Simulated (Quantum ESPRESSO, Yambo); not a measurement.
# A GW chain in Yambo: InP (P6_3mc), part 3 of 3

Aim: the G0W0 gap of InP (P6_3mc) on LDA, step by step.

Quantum ESPRESSO 7.5 and Yambo 5.3.0; LDA and many-body steps on it, plane waves. Known limits of the many-body steps: not at the basis limit; no spin-orbit coupling.

So far. Step 3 (Bands along the symmetry lines): The gap is 0.417 eV, as in the run before at this level. Step 4 (Empty states on the mesh, 6×6×4 mesh, 96 bands): On this mesh the gap is 0.417 eV.

## (6) Screening and self-energy, 6×6×4 mesh, 96 bands, screening to 88.4 eV

Now the one-shot GW correction: screening in the RPA, then the self-energy of the levels asked for.

This step: G0W0 on LDA, plane waves, norm-conserving pseudopotentials.

gw1.in reads:

```
HF_and_locXC
gw0
dyson
ppa
em1d
rim_cut
RandQpts= 1000000
RandGvec= 1 RL
EXXRLvcs= 80 Ry
VXCRLvcs= 320 Ry
Chimod= "HARTREE"
% BndsRnXp
 1 | 96 |
%
NGsBlkXp= 6.5 Ry
% LongDrXp
 1 | 1 | 1 |
%
% GbndRnge
 1 | 96 |
%
DysSolver= "n"
ExtendOut
PPAPntXp= 27.21138 eV
% QPkrange
 1 | 1 | 25 | 28 |
%
```

Started as:

```bash
$ OMP_NUM_THREADS=1 mpirun -n 4 yambo -F gw1.in -J gw1 -C gw1 > gw1.log
```

The log of the run:

```text
 Yambo, version 5.3.0

 [02] CORE Variables Setup
 =========================

  [... cell, symmetries and grids as in the set-up ...]

  [02.05] Energies & Occupations
  ==============================

  [X] === General ===
  [X] Electronic Temperature                        :  0.000000  0.000000 [eV K]
  [X] Bosonic    Temperature                        :  0.000000  0.000000 [eV K]
  [X] Finite Temperature mode                       : no
  [X] El. density                                   :  0.50529E+24 [cm-3]
  [X] Fermi Level                                   :  7.797058 [eV]

  [X] === Gaps and Widths ===
  [X] Conduction Band Min                           :  0.416762 [eV]
  [X] Valence Band Max                              :  0.000000 [eV]
  [X] Filled Bands                                  :  26
  [X] Empty Bands                                   :   27   96
  [X] Direct Gap                                    :  0.416762 [eV]
  [X] Direct Gap localized at k                     :  1
  [X] Indirect Gap                                  :  0.416762 [eV]
  [X] Indirect Gap between kpts                     :  1  1
  [X] Last valence band width                       :  2.308203 [eV]
  [X] 1st conduction band width                     :  2.671166 [eV]

 [03] Transferred momenta grid and indexing
 ==========================================

 IBZ Q-points                                      :  24
 BZ  Q-points                                      :  144

 K/Q-points units:
 rlu = crystal or reduced units; cc = cartesian coordinates; iku = interal k-units

 Q [ 1]         [rlu]:  0.000000  0.000000  0.000000
 Q [ 2]         [rlu]:  0.000000  0.000000  0.250000
 Q [ 3]         [rlu]:  0.000000  0.000000 -0.500000
 Q [ 4]         [rlu]:  0.18335E-16  0.16667       0.0000
 Q [ 5]         [rlu]:  0.18335E-16  0.16667      0.25000
 Q [ 6]         [rlu]:  0.18335E-16  0.16667     -0.50000
 Q [ 7]         [rlu]:  0.36670E-16  0.33333       0.0000
 Q [ 8]         [rlu]:  0.36670E-16  0.33333      0.25000
 Q [ 9]         [rlu]:  0.36670E-16  0.33333     -0.50000
 Q [10]         [rlu]: -0.55006E-16 -0.50000       0.0000
     [... 12 further rows ...]
 Q [23]         [rlu]: -0.36670E-16 -0.33333      0.25000
 Q [24]         [rlu]: -0.166667 -0.333333  0.250000

 [04] Coloumb potential Random Integration (RIM)
 ===============================================

  [04.01] RIM initialization
  ==========================

  * Diagonal components only detected *

  8 x (sBL volume)        :  0.019843 [a.u.]
  sBZ random points       :  1000000
  Points outside the sBZ  :   7994252
  RL volume               :  0.357173 [a.u.]
  Integrated volume       :  0.357430 [a.u.]

  [04.02] RIM integrals
  =====================

  Gamma point sphere radius             :  0.049108 [a.u.]
  Points outside the sphere             :   799548
  [Int_sBZ(q=0) 1/q^2]*(Vol_sBZ)^(-1/3) =:  7.690536
                                 should be <:  7.795600

  Summary of Coulomb integrals for non-metallic bands |Q|[au] RIM/Bare

  Q [1] 0.100000E-4 0.986523 * Q [2] 0.121525 0.986792
  Q [4] 0.153518 1.085683 * Q [5] 0.195796 1.044976
  Q [22] 0.195796 1.045736 * Q [3] 0.243050 1.005200
  Q [13] 0.265901 1.029577 * Q [6] 0.287474 1.012439
  Q [14] 0.292356 1.022060 * Q [7] 0.307036 1.022242
  Q [23] 0.330212 1.018053 * Q [8] 0.330212 1.017599
  Q [15] 0.360245 1.011621 * Q [9] 0.391592 1.010611
  Q [16] 0.406171 1.012975 * Q [24] 0.423961 1.011465
  Q [17] 0.423961 1.011221 * Q [10] 0.460555 1.010542
  Q [18] 0.473337 1.008210 * Q [11] 0.476318 1.009403
  Q [12] 0.520753 1.007358 * Q [19] 0.531803 1.007851
  Q [20] 0.545511 1.007182 * Q [21] 0.584711 1.005984

 [05] Dipoles
 ============

  [05.01] Setup: observables and procedures
  =========================================

  [WARNING] [x,Vnl] slows the Dipoles computation. To neglect it rename the ns.kb_pp file

 [06] Dynamic Dielectric Matrix (PPA)
 ====================================

 [WR./gw1//ndb.pp]---------------------------------------------------------------
  Brillouin Zone Q/K grids (IBZ/BZ)                :   24  144   24  144
  RL vectors                                       :  10041 [WF]
  Coulomb cutoff potential                         : none
  Electronic Temperature                           :  0.000000 [K]
  Bosonic    Temperature                           :  0.000000 [K]
  PPA    diel. fun.  energies                      : Slater exchange(X)+Perdew & Wang(C)
  wavefunctions                                    : Slater exchange(X)+Perdew & Wang(C)
  Global Gauge                                     : length
  X matrix size                                    :  185
  X band range                                     :    1   96
  X e/h energy range                               : -1.000000 -1.000000 [eV]
  X Time ordering                                  : R
  X Hxc Kernel                                     : HARTREE
  X Drude frequency                                :  0.000000  0.000000
  X poles                                          :  100.0000 [o/o]
  RL vectors in the sum                            :  10041
  [r,Vnl] included                                 : yes
  Field direction                                  :  0.577350E-5  0.577350E-5  0.577350E-5
  BZ energy Double Grid                            : no
  BZ energy DbGd points                            : 0
  BZ Q point size factor                           : -1.000000
  X Optical Averaged directions                    : none

 [07] Local Exchange-Correlation + Non-Local Fock
 ================================================

 [VXC] Plane waves :   67105
 [EXS] Plane waves :   8461

 QP @ state[ 1 ] K range:  1  1
 QP @ state[ 1 ] b range:  25  28

 [xc] Functional : Slater exchange(X)+Perdew & Wang(C)
 [xc] LIBXC used to calculate xc functional
  PP Number of Atomic Species                      :  2
  NLCC RL compoments                               :   67105
  PP Number of Atomic Species                      :  2
  NLCC RL compoments                               :   67105

 [xc] E_xc :  -35.80119 [Ha]
      E_xc :  -71.60237 [Ry]

  Local XC kind (lXC) : Slater exchange(X)+Perdew & Wang(C)
  Non-Local XC kind (nlXC) : Hartree-Fock

  Corrections @ K [1] :  [eV]
 <25|nlXC|25> = -14.33568  0.18779E-17 <25|lXC|25> = -12.74980  0.000000
 <26|nlXC|26> = -14.33564  0.28604E-17 <26|lXC|26> = -12.74977  0.94408E-16
 <27|nlXC|27> = -8.553316 -0.17556E-17 <27|lXC|27> = -12.16204  0.000000
 <28|nlXC|28> = -7.624814 -0.21996E-17 <28|lXC|28> = -11.53343  0.18882E-15

 [08] Dyson equation: Newton solver
 ==================================

  [08.01] G0W0 (W PPA)
  ====================

  [  GW  ] Bands range     :    1   96
  [GW/PPA] G damping       :  0.100000 [eV]

  QP @ state[ 1 ] K range:  1  1
  QP @ state[ 1 ] b range:  25  28

   Sc/G bands                                       :    1   96
   Sc/G damping                                     :  0.100000 ev
   Sc bands terminator                              : no
   Sx RL components                                 :   8461

   QP @ state[ 1 ] K range                          :  1  1
   QP @ state[ 1 ] b range                          :  25  28
   GF energies kind                                 : Slater exchange(X)+Perdew & Wang(C)
   GF WF`s kind                                     : Slater exchange(X)+Perdew & Wang(C)
   Xs energies kind                                 : Slater exchange(X)+Perdew & Wang(C)
   Xs WF`s kind                                     : Slater exchange(X)+Perdew & Wang(C)

 [11] Game Over & Game summary
```

Numbers from this step:

| Quantity | Value |
| --- | --- |
| G0W0 gap on the points computed | 1.304 eV |
| starting gap on the mesh | 0.4168 eV |
| k of the valence top | 0, 0, 0 |
| k of the conduction bottom | 0, 0, 0 |
| least direct G0W0 gap on the computed points | 1.304 eV |
| Z at the valence top | 0.7759 |
| Z at the conduction bottom | 0.7923 |

The gap on the mesh goes from 0.42 eV to 1.30 eV, a correction of +0.89 eV.

Limits: finite bands, cutoff and mesh; no spin-orbit coupling. v1 is the top filled band, c1 the lowest empty one. The levels before and after the correction (eV, zero at the valence-band top of each column):

```
           conduction bottom  valence top
Kohn-Sham               0.42         0.00
     G0W0               1.30         0.00
```

```
             level  energy (eV)
Kohn-Sham  Γ v2-v1        0.000
Kohn-Sham     Γ c1        0.417
Kohn-Sham     Γ c2        1.003
     G0W0  Γ v2-v1        0.000
     G0W0     Γ c1        1.304
     G0W0     Γ c2        1.855
```

## (7) Where the time went

Times are wall times on the hardware named with each run, good to a factor of about two.

```
                          step    time  memory (GiB)
                  ground state    29 s          0.49
bands along the symmetry lines    23 s          0.36
      empty states on the mesh    35 s          0.53
```

## (8) What came out

| Item | Value |
| --- | --- |
| LDA gap | 0.42 eV, direct |
| G0W0 gap on the mesh | 1.30 eV |
| GW settings | 6×6×4 mesh, 96 bands, screening to 88.4 eV, Godby-Needs plasmon pole |
| known limits | not at the basis limit; no spin-orbit coupling |

In words: G0W0 moves the gap on the mesh from 0.42 eV to 1.30 eV (+0.89 eV), with Z of 0.78 and 0.79 at the edges. Only 1 of the mesh's irreducible points was corrected, so a valley elsewhere could overtake. The dearest step here is «screening and self-energy». Bands and cutoff are finite, so the gap is not at the basis limit. The miss can reach some tenths of an eV and take either sign; the mesh is an error of its own. In the G0W0 run levels were corrected at 1 k point alone, so a gap called «on the mesh» is the least over those, and an edge elsewhere would be missed. The many-body steps are scalar-relativistic: spin-orbit coupling is not in them.

[Paths, hosts, dates, memory and timing lines, banners, echoed tables and standing remarks are left out of the program output.]

[Logs are printed without paths, hosts, clocks, repeated set-up lines and the standing remarks that a program may print on its own settings, such as how far it seeks lower states.]

[Runs of the session that timed out or met a known fault of the program may be left out.]

[Hosts, paths, dates, database ids (printed as entryN), source tags and the programs' standing remarks are cut or masked in the printed files.]
